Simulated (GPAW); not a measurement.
**Magnetic state of EuCd2P2 from several starts**

Wanted: the moments of EuCd2P2 and the energy of each order that was tried.

Method: PBE with U = 6 eV on Eu f; plane waves with GPAW's PAW setups, scalar-relativistic, in GPAW 26.7.0.

This is a report of a sequence of runs, with most program output left out.

**1. The structure**

It takes space group P-3m1 (No. 164, trigonal). Conventional cell: a = 4.340 Å, b = 4.340 Å, c = 7.133 Å, α = 90.00°, β = 90.00°, γ = 120.00°. Nearest to Eu lie 6 P at 3.06 Å. Nearest to Cd lie 4 P at 2.64 to 2.79 Å. Nearest to P lie 4 Cd at 2.64 to 2.79 Å and 3 Eu at 3.06 Å. Farther neighbours are not listed.

Structure file:

```
Eu Cd P
1.0
     4.33973    0.00000    0.00000
    -2.16986    3.75832    0.00000
     0.00000    0.00000    7.13262
Eu Cd P
1 2 2
Direct
  0.00000 0.00000 0.00000
  0.66667 0.33333 0.36159
  0.33333 0.66667 0.63841
  0.66667 0.33333 0.75297
  0.33333 0.66667 0.24703
```

The cell comes from a database of computed structures and need not be the stable phase.

**2. Run 1 (ferro +)**

The parallel start comes first: it fits the smallest cell, keeps the most symmetry and shows whether parallel moments form. A Hubbard term is added for the open shell, at a value in common use.

File order1.py:

```python
import json
import numpy as np
from ase import Atoms
from ase.parallel import paropen, parprint
from gpaw import GPAW

atoms = Atoms(['Eu', 'Cd', 'Cd', 'P', 'P'],
    cell=[[4.33972855, 0.0, 0.0],
         [-2.16986428, 3.75831517, 0.0],
         [0.0, 0.0, 7.13261692]],
    scaled_positions=[[0.0, 0.0, 0.0],
         [0.66666667, 0.33333333, 0.36159118],
         [0.33333333, 0.66666667, 0.63840882],
         [0.66666667, 0.33333333, 0.75297234],
         [0.33333333, 0.66666667, 0.24702766]],
    pbc=True,
    magmoms=[7.0, 0.0, 0.0, 0.0, 0.0])
atoms.calc = GPAW(mode={'name': 'pw', 'ecut': 700},
    xc='PBE',
    kpts={'size': (8, 8, 8), 'gamma': True},
    occupations={'name': 'fermi-dirac', 'width': 0.05},
    convergence={'density': 1e-05, 'energy': 1e-05},
    maxiter=200,
    setups={'Eu': ':f,6.0'},
    symmetry={'tolerance': 1e-4},
    txt='order1.txt')
e = atoms.get_potential_energy(force_consistent=True)
res = {'free_energy': e, 'energy_sigma0': atoms.get_potential_energy(), 'fermi_energy': atoms.calc.get_fermi_level()}
res['moments'] = atoms.get_magnetic_moments().tolist()
res['total'] = atoms.get_magnetic_moment()
parprint('site moments (muB):', np.round(res['moments'], 3))
parprint(f"total moment: {res['total']:.3f} muB")
parprint(f'free energy: {e:.6f} eV')
atoms.calc.write('order1.gpw')
with paropen('results.json', 'w') as f:
    json.dump(res, f)
```

Command:

```
$ OMP_NUM_THREADS=1 mpirun -n 4 gpaw python order1.py > order1.log
```

It took 1.9 min on 4 MPI ranks of Arm Neoverse V2, shared host; peak memory 1.5 GiB; 7.6 min of CPU time.

Spin moment in the augmentation sphere by atom:

```
atom  spin moment in the augmentation sphere (μB)
 Eu1                                         6.78
 Cd2                                         0.00
 Cd3                                         0.00
  P4                                        -0.02
  P5                                        -0.02
```

This step gave:

```yaml
magnetization: 7.000 μB
final_state: ferromagnetic
```

After 12 cycles the largest moment stands at 6.78 μB.

**3. Order 2, typed as antiferro q=(0,1/2,0) +-**

Reversing part of the moments tests the sign of the couplings between them.

The cell is doubled to 10 atoms to hold this order. Its mesh is chosen so that both cells sample the same points.

File order2.py:

```python
import json
import numpy as np
from ase import Atoms
from ase.parallel import paropen, parprint
from gpaw import GPAW

atoms = Atoms(['Eu', 'Eu', 'Cd', 'Cd', 'Cd', 'Cd', 'P', 'P', 'P', 'P'],
    cell=[[4.33972855, 0.0, 0.0],
         [-4.33972855, 7.51663034, 0.0],
         [0.0, 0.0, 7.13261692]],
    scaled_positions=[[0.0, 0.0, 0.0],
         [0.0, 0.5, 0.0],
         [0.66666667, 0.16666666, 0.36159118],
         [0.66666667, 0.66666667, 0.36159118],
         [0.33333333, 0.33333334, 0.63840882],
         [0.33333333, 0.83333334, 0.63840882],
         [0.66666667, 0.16666666, 0.75297234],
         [0.66666667, 0.66666667, 0.75297234],
         [0.33333333, 0.33333334, 0.24702766],
         [0.33333333, 0.83333334, 0.24702766]],
    pbc=True,
    magmoms=[7.0, -7.0, 0.0, 0.0, 0.0, 0.0, 0.0, 0.0, 0.0, 0.0])
atoms.calc = GPAW(mode={'name': 'pw', 'ecut': 700},
    xc='PBE',
    kpts={'size': (8, 4, 8), 'gamma': True},
    occupations={'name': 'fermi-dirac', 'width': 0.05},
    convergence={'density': 1e-05, 'energy': 1e-05},
    maxiter=200,
    setups={'Eu': ':f,6.0'},
    symmetry={'tolerance': 1e-4},
    txt='order2.txt')
e = atoms.get_potential_energy(force_consistent=True)
res = {'free_energy': e, 'energy_sigma0': atoms.get_potential_energy(), 'fermi_energy': atoms.calc.get_fermi_level()}
res['moments'] = atoms.get_magnetic_moments().tolist()
res['total'] = atoms.get_magnetic_moment()
parprint('site moments (muB):', np.round(res['moments'], 3))
parprint(f"total moment: {res['total']:.3f} muB")
parprint(f'free energy: {e:.6f} eV')
atoms.calc.write('order2.gpw')
with paropen('results.json', 'w') as f:
    json.dump(res, f)
```

Command:

```
$ OMP_NUM_THREADS=1 mpirun -n 4 gpaw python order2.py > order2.log
```

The job ended after 18 min (4 MPI ranks; peak memory 4.7 GiB).

Spin moment in the augmentation sphere by atom:

```
atom  spin moment in the augmentation sphere (μB)
 Eu1                                         6.78
 Eu2                                        -6.78
 Cd3                                         0.00
 Cd4                                         0.00
 Cd5                                         0.00
 Cd6                                         0.00
  P7                                         0.00
  P8                                         0.00
  P9                                         0.00
 P10                                         0.00
```

Read from the output:

- magnetization: 0 μB
- final state: antiferromagnetic

It lies 2.07 meV a seeded atom over the first start, and its largest moment is 6.78 μB against 6.78 μB.

**4. Start 3: no spin polarisation**

A run without seeds gives the energy of the state without moments.

File nospin.py:

```python
import json
import numpy as np
from ase import Atoms
from ase.parallel import paropen, parprint
from gpaw import GPAW

atoms = Atoms(['Eu', 'Cd', 'Cd', 'P', 'P'],
    cell=[[4.33972855, 0.0, 0.0],
         [-2.16986428, 3.75831517, 0.0],
         [0.0, 0.0, 7.13261692]],
    scaled_positions=[[0.0, 0.0, 0.0],
         [0.66666667, 0.33333333, 0.36159118],
         [0.33333333, 0.66666667, 0.63840882],
         [0.66666667, 0.33333333, 0.75297234],
         [0.33333333, 0.66666667, 0.24702766]],
    pbc=True)
atoms.calc = GPAW(mode={'name': 'pw', 'ecut': 700},
    xc='PBE',
    kpts={'size': (8, 8, 8), 'gamma': True},
    occupations={'name': 'fermi-dirac', 'width': 0.05},
    convergence={'density': 1e-05, 'energy': 1e-05},
    maxiter=200,
    setups={'Eu': ':f,6.0'},
    symmetry={'tolerance': 1e-4},
    txt='nospin.txt')
e = atoms.get_potential_energy(force_consistent=True)
res = {'free_energy': e, 'energy_sigma0': atoms.get_potential_energy(), 'fermi_energy': atoms.calc.get_fermi_level()}
parprint(f'free energy: {e:.6f} eV')
atoms.calc.write('nospin.gpw')
with paropen('results.json', 'w') as f:
    json.dump(res, f)
```

Command:

```
$ OMP_NUM_THREADS=1 mpirun -n 4 gpaw python nospin.py > nospin.log
```

Run time: 8 min. Hardware: 4 MPI ranks; peak memory 1.2 GiB; 32 min of CPU time.

Numbers from this step:

| Quantity | Value |
| --- | --- |
| final state | non-magnetic (no spin polarisation) |

It lies 10973 meV a seeded atom over the first start.

**5. Ranking**

These are free energies at a smearing of 0.05 eV, so its entropy term is in the differences. They are divided by the number of seeded atoms, so that cells of unlike size compare. Wavevectors q in the names are fractions of the reciprocal vectors of the first run's cell.

Orders:

| start | final state | typed order kept | energy over the lowest (meV a seeded atom) | largest site moment (μB) | net moment (μB a primitive cell) | mesh matched | CPU time (s) |
| --- | --- | --- | --- | --- | --- | --- | --- |
| ferro + | ferromagnetic | yes | 0 | 6.783 | 7 | yes | 453.8 |
| antiferro q=(0,1/2,0) +- | antiferromagnetic | yes | 2.067 | 6.783 | 0 | yes | 4389 |
| no spin polarisation | non-magnetic | - | 10973 | 0 | 0 | yes | 1910 |

**6. Summary of results**

| Quantity | Value |
| --- | --- |
| lowest state found | ferromagnetic (typed ferro +) |
| largest site moment | 6.78 μB |
| next state | antiferromagnetic, 2.07 meV a seeded atom higher |
| run without spin seeds, over the lowest | 10973 meV a seeded atom |

**Reading.** The lowest state found is ferromagnetic, reached from the start ferro +, with moments up to 6.78 μB. The two lowest states lie so close that the mesh, the functional or spin–orbit coupling could swap them. Under a U a spinless open shell is left with part-filled orbitals, which the U penalises, so its energy is no clean measure of what the moments gain. This is the lowest of 3 finished starts, no proof of the ground state. The f shell is half filled, so the spin-only picture is fair.

[Logs and program files are shortened in this print: banners, set-up blocks, solver, clock and traceback lines can be left out without a mark of their own.]

[Logs are printed without paths, hosts, clocks, repeated set-up lines and the standing remarks that a program may print on its own settings, such as how far it seeks lower states.]

[Hosts, paths, dates, database ids (printed as entryN), source tags and the programs' standing remarks are cut or masked in the printed files.]

[Where a cell is said to come from a database of computed structures, the database is the Materials Project.]
